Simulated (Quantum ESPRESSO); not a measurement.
Entries from a set of simulations; values are calculated unless marked as measured.

```xyz
5
Lattice="3.763 0.000 0.000 -1.882 3.259 0.000 0.000 0.000 9.459" Properties=species:S:1:pos:R:3 pbc="T T T" subject="Gd2CCl2: which magnetic order is lowest" method="revPBE; plane waves with SSSP 1.3 efficiency PBE potentials, no spin-orbit coupling (and 2 further levels or steps)" program="Quantum ESPRESSO 7.5" settings_of_one_run="SSSP 1.3 efficiency PBE, cutoff 612.26 eV, 6×6×6 k-mesh, 44 bands, fermi-dirac occupations, smearing width 0.2 eV, collinear spin, SCF threshold 1.00e-8, input dft revpbe, mesh matched on, starting moments 7 7 0 0 0 μB" cost="5 runs, 13 min in all on 2 MPI ranks of Arm Neoverse V2, shared host (the runs of this entry)" notes="The run is spin-polarised, with a total moment of 14.02 μB a cell (absolute 14.31). Known weakness: open f shell state may not be lowest and potentials made for another functional. This is the lowest of 3 collinear or spinless starts, no proof of the ground state. Without a U the 4f states are treated as itinerant, which they seldom are. The cutoff lies under the 50 Ry that these files are usually run at. The pressure suffers first from an incomplete basis and comes out too low." lowest_state_found="ferromagnetic (from ferro ++)" largest_site_moment="6.88 μB" next_state_with_moments="antiferromagnetic, 8.79 meV a seeded atom higher" state_without_moments="6595 meV a seeded atom higher"
Gd    0.000    2.173    3.356
Gd    1.882    1.086    6.104
C     0.000    0.000    4.730
Cl    0.000    2.173    7.892
Cl    1.882    1.086    1.567
```

[Logs and program files are shortened in this print: banners, set-up blocks, solver, clock and traceback lines can be left out without a mark of their own.]

[Logs are printed without paths, hosts, clocks, repeated set-up lines and the standing remarks that a program may print on its own settings, such as how far it seeks lower states.]

[Hosts, paths, dates, database ids (printed as entryN), source tags and the programs' standing remarks are cut or masked in the printed files.]

[Where a cell is said to come from a database of computed structures, the database is the Materials Project.]
